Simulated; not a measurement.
# Phonon-limited resistivity of TaS2 (R-3m), part 2 of 5

Question: is the lattice of TaS2 (R-3m) stable, and if so, what are its coupling constant and resistivity?

DFT PBEsol, scalar-relativistic, plane waves, PAW.

So far. Step 2 (Relaxing cell and atoms): The largest force is now 0.0014 eV/Å and the largest stress component 0.035 GPa. Step 3 (Relaxing tightly for phonons): The largest force is now 5.3e-6 eV/Å and the largest stress component 0.0071 GPa, small enough for phonons. The relaxed cell has a = 3.321, c = 18.419 Å (conventional setting).

### Step 4. Lattice stability: q 2×2×2, k 6×6×6

Couplings are defined for a stable lattice alone, so phonons come first.

Input file input.yaml:

```yaml
crystal:
  lattice:
    - [1.6604594015, 0.9586666824, 6.1395837912]
    - [-1.6604594015, 0.9586666824, 6.1395837912]
    - [0.0, -1.9173333648, 6.1395837912]
  atoms:
    - { symbol: Ta, position: [0.0, 0.0, 0.0] }
    - { symbol: S, position: [0.2497989852, 0.2497989852, 0.2497989852] }
    - { symbol: S, position: [0.7502010148, 0.7502010148, 0.7502010148] }
kpoints:
  mp_grid: { grid: [6, 6, 6] }
hamiltonian:
  xc: pbesol
scf:
  occupations: { method: methfessel_paxton, width: 0.2 }
output:
  eigenvalues: true
phonons:
  method: dfpt
  qmesh: [2, 2, 2]
  temperatures: { t_max: 1000, t_step: 50 }
  qpath:
    path:
      - [[0.0, 0.0, 0.0], [0.5, 0.5, 0.5], [0.81707911, 0.18292089, 0.5]]
      - [[0.5, -0.18292089, 0.18292089], [0.5, 0.0, 0.0], [0.0, 0.0, 0.0], [0.34146044, -0.34146044, 0.0]]
      - [[0.65853956, 0.0, 0.34146044], [0.5, 0.0, 0.5], [0.0, 0.0, 0.0]]
    npoints: 10
```

Launch:

```console
dft run input.yaml --threads 4 --pin off --max-ram 10240MiB --backend cpu --events-out ev --progress --plain --runs-dir out
```

Numbers of over 12 decimals in the logs are rounded to 6 here.

The program printed:

```text
[...]
Crystal: 3 atoms, lattice volume = 58.639 Å³
Basis set: ecut = 420 eV, 1179 PW (Γ), exchange–correlation on 90×90×90 points (8 copies of the dense FFT grid, shifted against one another)
Bands: 17, of which v1, the nominal top of the filled ones, is band 13 counted from 1 (12 counted from 0)
Symmetry: 12 space group operations
k-points: 32 of 216
[...]
SCF iter   1: F=—  HF=-11579.521875 eV  |F-HF|=—  |Δ(HF+E_count)|=         —  Δρ=6.31e-3  dr2=4.20e-2  ethr=1.77e-3  ⟨swp⟩=5.0  Hψ=2938  notcnv=0
[...]
SCF iter   9: F=-11579.513479 eV  HF=-11579.513479 eV  |F-HF|=1.82e-12  |Δ(HF+E_count)|=    0.00e0  S|Δr|=    0.00e0  Δρ=3.82e-8  dr2=7.73e-13  ethr=1.00e-12  ⟨swp⟩=6.4  Hψ=2450  notcnv=0
SCF 1 converged in 9 iterations: F = -11579.513479 eV  dr2 = 7.73e-13
[...]
phonons: the bands overlap, so this run is a metal and interpolates without the dipole-dipole term. If the crystal is really an insulator or semiconductor, its LO-TO splitting is missing
NSCF: frozen V_eff on 32 k-points
WARN: eigensolver did not converge in 3 slots of this pass, the one above among them; of largest residual over every band (k=25): 1 band(s) unlocked (lowest unlocked band 16, counted from 0; max residual 2.04e-5 eV among the unlocked bands, 2.04e-5 eV over every band); of lowest unlocked band (k=12): band 16
[...]
DFPT response loops at q = (0, 0, 0) (fractional): preconditioner auto → Kerker (q_TF=auto, 2.367 Å⁻¹) (partly filled bands, converged f_vac=0.019); β = 1.00, the filter's whole step (`scf.mixing.beta` (0.50) is not read by the response loops under this deck's `scf.mixing.preconditioner`; to damp them name `kerker` or `kerker_dos`, under which they read `scf.mixing.beta`, and type it under 1.00, their step now; both keys bind the ground state too); Broyden in place of MSR1
[...]
SCF converged after 9 iterations
Stability not checked: this state was not tested for a lower state beside it, because cold or Methfessel-Paxton smearing, or corrected tetrahedra, fill the levels in a way that the test cannot read (fill_not_monotonic; see scf.lower_state_search)
Free energy (F): -11579.513479 eV
[...]
Internal energy: -11579.509120 eV  (E = F + TS)
E sigma→0 (E₀):  -11579.512389 eV
Entropy (-TS):   -0.004360 eV (-1.453 meV/atom)
Fermi energy:    10.152220 eV
[...]
--- Band table (eV; the first three rows and the last of 32) ---
  k-point 0: bands = [... 9 lower, 8.5410, 9.5560, 9.5560, 10.0834, 10.2547, 10.2547, 14.1399, 14.1399]
  k-point 1: bands = [... 9 lower, 7.3276, 8.5373, 8.6297, 9.8839, 11.1131, 11.4014, 13.6709, 14.0656]
  k-point 2: bands = [... 9 lower, 6.3973, 7.5046, 8.2362, 9.2781, 12.2879, 12.4464, 14.3333, 14.5410]
  k-point 31: bands = [... 9 lower, 6.5116, 9.4439, 9.4439, 10.2766, 10.2766, 10.9940, 14.2475, 14.2475]
--- Phonons (Γ-DFPT): 4 representative perturbations + reference (Σ response iterations 12) ---
  ASR residual: 2.477e-5 → 0.000e0 eV/Å²; symmetrization residual: 4.943e-6 eV/Å²
  ASR residual per site (eV/Å²): 2.48e-5 9.19e-6 9.19e-6
  Γ frequencies (cm⁻¹): 0.00 0.00 0.00 175.33 175.33 246.02 246.02 354.26 381.57
--- Phonons (arbitrary-q DFPT): 4 irreducible q on the 2×2×2 mesh ---
  q = [0.0000, 0.0000, 0.0000] (star 1, of the zone-centre solve; hermiticity 3.90e-7, symmetrization 4.25e-14): 0.00 0.00 0.00 175.33 175.33 246.02 246.02 354.26 381.57
  q = [0.0000, 0.0000, -0.5000] (star 3, 6 solved perturbations on 68 of 216 k-point pairs; hermiticity 2.58e-7, symmetrization 5.03e-14): 88.29 106.80 122.30 249.82 276.41 300.95 315.94 345.92 347.61
  q = [0.0000, -0.5000, -0.5000] (star 3, 4 solved perturbations in 360 linear systems a pass and spin channel, the states on 112 of 216 k-point pairs; hermiticity 2.65e-7, symmetrization 2.06e-11): 87.04 105.93 117.04 252.45 272.44 305.61 313.41 346.20 347.08
[...]
sum rule: each row above includes the acoustic sum rule's correction from the zone centre's row sums; it moved no ω² by more than (0.28 cm⁻¹)²
  mesh force constants: q→R imaginary residual 2.56e-17; ASR residual 2.477e-5 → 0.000e0 eV/Å²; symmetrization residual 1.243e-14 eV/Å²
  interpolated dispersion: 73 rows × 9 modes
  density of states and harmonic sums: on the 22×22×22 q-mesh, interpolated from the force constants of a 2×2×2 supercell (no non-analytic term)
  largest difference from the sums on the solved wave vectors: F 3.81e-2 eV, S 7.03e-5 and C_V 3.23e-5 eV/K
  zero-point energy: 0.127169 eV/cell   skipped modes (ω ≤ 0): 3   left out of the sums: 3.13e-5 of the cell's modes: C_V's classical limit lies that fraction below 3 k_B per atom; for a crystal, a wire or a layer, F and S can be off by more, and a phonons.interpolated_qmesh denser along its periods is the remedy for the sampling
```

The job ended after 51 s (4 threads of Arm Neoverse V2, shared host; peak memory 0.76 GiB; 3.3 min of CPU time).

This step gave:

| Quantity | Value |
| --- | --- |
| zero point energy | 0.1272 eV/cell |
| share of imaginary modes in the plain interpolation between solved wavevectors | 0 |
| highest frequency, solved or plainly interpolated | 384.1 cm⁻¹ |
| Debye temperature (second moment) | 466 K |

Solved on the 2×2×2 mesh alone; all other wavevectors are interpolated. The phonon branches at the labelled points (cm⁻¹):

| point | branch 1 | branch 2 | branch 3 | branch 4 | branch 5 | branch 6 | branch 7 | branch 8 | branch 9 |
| --- | --- | --- | --- | --- | --- | --- | --- | --- | --- |
| Γ | 0 | 0 | 0 | 175 | 175 | 246 | 246 | 354 | 382 |
| halfway | 6 | 6 | 21 | 175 | 175 | 245 | 245 | 355 | 383 |
| T | 8 | 8 | 29 | 175 | 175 | 244 | 244 | 355 | 384 |
| halfway | 56 | 93 | 104 | 236 | 249 | 273 | 286 | 345 | 354 |
| H2 | 91 | 120 | 120 | 294 | 296 | 303 | 312 | 331 | 333 |
| jump to H0 | 91 | 120 | 120 | 294 | 296 | 303 | 312 | 331 | 333 |
| halfway | 90 | 115 | 122 | 273 | 286 | 303 | 317 | 337 | 340 |
| L | 88 | 107 | 122 | 250 | 276 | 301 | 316 | 346 | 348 |
| halfway | 52 | 86 | 104 | 225 | 250 | 252 | 289 | 347 | 357 |
| Γ | 0 | 0 | 0 | 175 | 175 | 246 | 246 | 354 | 382 |
| halfway | 62 | 99 | 108 | 241 | 254 | 279 | 291 | 345 | 348 |
| S0 | 91 | 120 | 120 | 296 | 297 | 302 | 311 | 332 | 333 |
| jump to S2 | 91 | 120 | 120 | 296 | 297 | 302 | 311 | 332 | 333 |
| halfway | 88 | 113 | 118 | 269 | 281 | 306 | 316 | 339 | 341 |
| F | 87 | 106 | 117 | 252 | 272 | 306 | 313 | 346 | 347 |
| halfway | 52 | 86 | 102 | 224 | 250 | 254 | 289 | 346 | 358 |
| Γ | 0 | 0 | 0 | 175 | 175 | 246 | 246 | 354 | 382 |

The phonon branches as a text plot (rows in cm⁻¹; labels by their first letter):

```
    376 |********                   ******                    ***
    360 |******* **               ** *******                ** **
    344 |       ******    ***********     ******   ************
    328 |            *****     *              ******     **
    312 |           *********** **            *********** **
    296 |          ** **********  *         **  ***     **  *
    280 |        **  **  ****** *  *       ** **   *****  ** *
    264 |       *  **      *   ***  *    *** **     **  **    *
    248 |***********        *****************         ***********
    232 |        **              ***                       ***
    216 |       **                 **     **                 **
    200 |      **                   *    **                   *
    184 |     **                     ** **                     **
    168 |*****                         *
    152 |
    136 |
    120 |           *************            **************
    104 |         ***      ********        ***       ********
     88 |       ***  *********** ***      **  ***********  ***
     72 |       *  **           *  **    **  *           **  **
     56 |      *  *              ** **   * **              ** **
     40 |     ****                 * *  * *                  * *
     24 |  *****                    *** **                    ***
      8 |*****                        ***                       *
         Γ   T        H|H    L         Γ         S|S   F        Γ
```

Lowest modes at the softest wavevector of the mesh. Modes at q = (0.500, 0.500, 0.500), with each element's share of the kinetic energy:

| mode | frequency (cm⁻¹) | Ta % | S % |
| --- | --- | --- | --- |
| 1 | 8.5 | 75 | 25 |
| 2 | 8.5 | 75 | 25 |
| 3 | 29.4 | 75 | 25 |
| 4 | 174.9 | 25 | 75 |
| 5 | 174.9 | 25 | 75 |
| 6 | 244.3 | 0 | 100 |

Displacements in mode 1 (8.5 cm⁻¹), the largest set to 1, in the home cell:
```
Ta1  0.00  1.00  0.00
S2   0.00 -0.97  0.00
S3   0.00  0.97  0.00
```

Displacements in mode 4 (174.9 cm⁻¹), the largest set to 1, in the home cell:
```
Ta1  0.00 -0.35  0.00
S2   0.00 -1.00  0.00
S3   0.00  1.00  0.00
```

Among the solved wavevectors the lowest mode, translations apart, is 8.5 cm⁻¹, so these are real on this k mesh.

### Step 5. Coupling and resistivity: q 2×2×2, k 6×6×6, scattering 8×8×8

A first run on coarse meshes.

input.yaml, as its differences from that of step 4:

```diff
@@ -27 +27,6 @@
     npoints: 10
+  electrical_resistivity:
+    mesh: [8, 8, 8]
+    temperatures: [20.0, 50.0, 77.0, 100.0, 150.0, 200.0, 300.0, 400.0, 600.0, 800.0]
+  superconductivity: { mesh: [8, 8, 8], eliashberg_equations: false }
+  electron_occupations: "off"
```

The program printed:

```text
[...]
Crystal: 3 atoms, lattice volume = 58.639 Å³
Basis set: ecut = 420 eV, 1179 PW (Γ), exchange–correlation on 90×90×90 points (8 copies of the dense FFT grid, shifted against one another)
Bands: 17, of which v1, the nominal top of the filled ones, is band 13 counted from 1 (12 counted from 0)
Symmetry: 12 space group operations
k-points: 32 of 216
[...]
SCF iter   1: F=—  HF=-11579.521875 eV  |F-HF|=—  |Δ(HF+E_count)|=         —  Δρ=6.31e-3  dr2=4.20e-2  ethr=1.77e-3  ⟨swp⟩=5.0  Hψ=2938  notcnv=0
[...]
SCF iter   9: F=-11579.513479 eV  HF=-11579.513479 eV  |F-HF|=1.82e-12  |Δ(HF+E_count)|=    0.00e0  S|Δr|=    0.00e0  Δρ=3.82e-8  dr2=7.73e-13  ethr=1.00e-12  ⟨swp⟩=6.4  Hψ=2450  notcnv=0
SCF 1 converged in 9 iterations: F = -11579.513479 eV  dr2 = 7.73e-13
[...]
SCF iter   1: F=—  HF=-11579.521875 eV  |F-HF|=—  |Δ(HF+E_count)|=         —  Δρ=6.31e-3  dr2=4.20e-2  ethr=1.77e-3  ⟨swp⟩=5.0  Hψ=2938  notcnv=0
[...]
SCF iter   9: F=-11579.513479 eV  HF=-11579.513479 eV  |F-HF|=0.00e0  |Δ(HF+E_count)|=    0.00e0  S|Δr|=    0.00e0  Δρ=3.67e-8  dr2=7.16e-13  ethr=1.00e-12  ⟨swp⟩=2.5  Hψ=1101  notcnv=0
SCF 2 converged in 9 iterations: F = -11579.513479 eV  dr2 = 7.16e-13
[...]
SCF converged after 9 iterations
[...]
Free energy (F): -11579.513479 eV
[...]
Internal energy: -11579.509120 eV  (E = F + TS)
E sigma→0 (E₀):  -11579.512389 eV
Entropy (-TS):   -0.004360 eV (-1.453 meV/atom)
Fermi energy:    10.152220 eV
[...]
--- Band table (eV; the first three rows and the last of 32) ---
  k-point 0: bands = [... 9 lower, 8.5410, 9.5560, 9.5560, 10.0834, 10.2547, 10.2547, 14.1399, 14.1399]
  k-point 1: bands = [... 9 lower, 7.3276, 8.5373, 8.6297, 9.8839, 11.1131, 11.4014, 13.6709, 14.0656]
  k-point 2: bands = [... 9 lower, 6.3973, 7.5046, 8.2362, 9.2781, 12.2879, 12.4464, 14.3333, 14.5410]
  k-point 31: bands = [... 9 lower, 6.5116, 9.4439, 9.4439, 10.2766, 10.2766, 10.9940, 14.2475, 14.2475]
[...]
ASR residual: 1.567e-5 → 0.000e0 eV/Å²; symmetrization residual: 4.902e-8 eV/Å²
  ASR residual per site (eV/Å²): 1.57e-5 1.39e-5 1.39e-5
  Γ frequencies (cm⁻¹): 0.00 0.00 0.00 175.33 175.33 246.02 246.02 354.26 381.57
--- Phonons (arbitrary-q DFPT): 4 irreducible q on the 2×2×2 mesh ---
[...]
interpolated dispersion: 73 rows × 9 modes
[...]
--- Electrical resistivity: potentials and phonons of a 2×2×2 supercell ---
  scattering by harmonic phonons alone, with no dipole-dipole term; scattering by other electrons, impurities, surfaces and spin disorder is left out, and so is spin–orbit coupling
  the resistivity is that of a variational response, whose dependence on the energy is improved iteratively
  at the Fermi level of each mesh (of a tensor a third of its trace):
           mesh   spin    states/(eV spin)  plasma energy (eV)         λ      λ_tr    ħω_log (meV)
          8×8×8                     0.7748              4.4612    0.7687    0.9968          14.891
          4×4×4                     0.3895              2.0842    0.3140    0.3209          14.113
  resistivity on the deck's mesh, µΩ·cm:
     T (K)       trace/3  mesh converged            xx            yy            zz    lowest order   relaxation time
     20.00     5.3512e-1              no     4.8833e-2     4.8833e-2      1.5077e0       8.1945e-1         5.7518e-1
     50.00      8.2681e0              no      2.2269e0      2.2269e0      2.0350e1        1.0381e1          8.0020e0
     77.00      2.0607e1              no      6.4140e0      6.4140e0      4.8993e1        2.3506e1          1.9462e1
    100.00      3.2315e1              no      1.0245e1      1.0245e1      7.6455e1        3.5733e1          3.0424e1
    150.00      5.9181e1              no      1.8681e1      1.8681e1      1.4018e2        6.3415e1          5.5764e1
    200.00      8.6216e1              no      2.6962e1      2.6962e1      2.0472e2        9.1193e1          8.1333e1
    300.00      1.3926e2              no      4.2979e1      4.2979e1      3.3183e2        1.4608e2          1.3153e2
    400.00      1.9157e2              no      5.8574e1      5.8574e1      4.5757e2        2.0068e2          1.8101e2
    600.00      2.9595e2              no      8.9257e1      8.9257e1      7.0934e2        3.1051e2          2.7967e2
    800.00      3.9992e2              no      1.1958e2      1.1958e2      9.6060e2        4.2113e2          3.7785e2
  mean free path at 20 K (of a tensor a third of its trace): 2313 nm by what each carries, 1576 by the Fermi surface alone
[...]
the resistivity times a path that all electrons share, by the Fermi surface of the deck's mesh alone (a third of the trace): 3.365e-15 Ω·m²
  not converged in the mesh (λ; λ_tr; the resistivity at 20 K by 146.51 %; the resistivity at 50 K by 16.10 %; the resistivity at 77 K by 15.52 %; the resistivity at 100 K by 18.91 %; the resistivity at 150 K by 25.12 %; the resistivity at 200 K by 28.72 %; the resistivity at 300 K by 32.15 %; the resistivity at 400 K by 34.09 %; the resistivity at 600 K by 37.57 %; the resistivity at 800 K by 41.50 %): between neigh [...]
  vibrations of 8 cells: unjudged by the run; compare a larger repeat
  the changes of the potential over all sites missed a rigid shift's by 0.00 % (the site terms' by 0.01 %)
  between the force constants' wavevectors the phonons are obtained by Fourier interpolation alone: phonons.electron_occupations is off
--- Superconductivity: potentials and phonons of a 2×2×2 supercell ---
  pairing by harmonic phonons, in the closed forms alone; spin fluctuations are left out, and so is spin–orbit coupling
           mesh         λ    ħω_log (meV)  μ* declared at (meV)
          8×8×8    0.7687          14.891               21.868
          4×4×4    0.3140          14.113               22.628
  λ by the species' shares of the modes' patterns: Ta 0.4996, S 0.2692
  transition temperature on the deck's mesh (K), isotropic and anisotropic, restricted to the Fermi surface (FSR) and over the full bandwidth (FBW), and the last with the density of states resolved in a narrower window:
        μ*   McMillan   Allen–Dynes      iso. FSR      iso. FBW    aniso. FSR    aniso. FBW  narrow window
      0.08      8.520         8.987             -             -             -             -              -
      0.10      7.448         7.816             -             -             -             -              -
      0.12      6.425         6.712             -             -             -             -              -
      0.13      5.933         6.186             -             -             -             -              -
      0.14      5.456         5.679             -             -             -             -              -
      0.16      4.550         4.721             -             -             -             -              -
      0.20      2.957         3.052             -             -             -             -              -
  not judged without the Eliashberg equations: between neighbouring meshes, the two finest first, λ moves by 59.16 %
  vibrations of 8 cells: unjudged by the run; compare a larger repeat
[...]
```

Elapsed: 76 s, on 4 threads; peak memory 0.88 GiB; 4.9 min of CPU time.

This step gave:

```
resistivity at 300 K                 : 139.3 μΩ cm, mean of the axes
coupling constant λ                  : 0.7687
density of states at the Fermi level : 0.7748 states/eV a spin and cell
log mean phonon energy ħω_log        : 14.89 meV
transport coupling constant λ_tr     : 1.102, 1.102, 0.7856 (xx, yy, zz)
Drude plasma energy                  : 5.341, 5.341, 1.629 eV (xx, yy, zz)
resistivity times mean free path     : 10.24, 10.24, 80.46 × 10⁻¹⁶ Ω m² (xx, yy, zz)
second-moment phonon energy ħω₂      : 21.87 meV
```

Phonon-limited, linearised Boltzmann equation on a 8x8x8 mesh. Resistivity against temperature; values in μΩ cm:

| temperature (K) | along x | along z |
| --- | --- | --- |
| 20 | 0.0488 | 1.51 |
| 50 | 2.23 | 20.4 |
| 77 | 6.41 | 49.0 |
| 100 | 10.2 | 76.5 |
| 150 | 18.7 | 140 |
| 200 | 27.0 | 205 |
| 300 | 43.0 | 332 |
| 400 | 58.6 | 458 |
| 600 | 89.3 | 709 |
| 800 | 120 | 961 |

Some states were left unconverged by the eigensolver. By its own test the run is not converged in the mesh. λ = 0.769 and 139 μΩ cm at 300 K. The run's own test puts 32 % between its two finest meshes on the component of the resistivity at 300 K that moves most, so it is not converged. By the run's own test λ moves by 59 % between its two finest scattering meshes.

(Part 2 of 5 ends here.)

[Logs are printed without paths, hosts, clocks, repeated set-up lines and the standing remarks that a program may print on its own settings, such as how far it seeks lower states.]

[Hosts, paths, dates, database ids (printed as entryN), source tags and the programs' standing remarks are cut or masked in the printed files.]
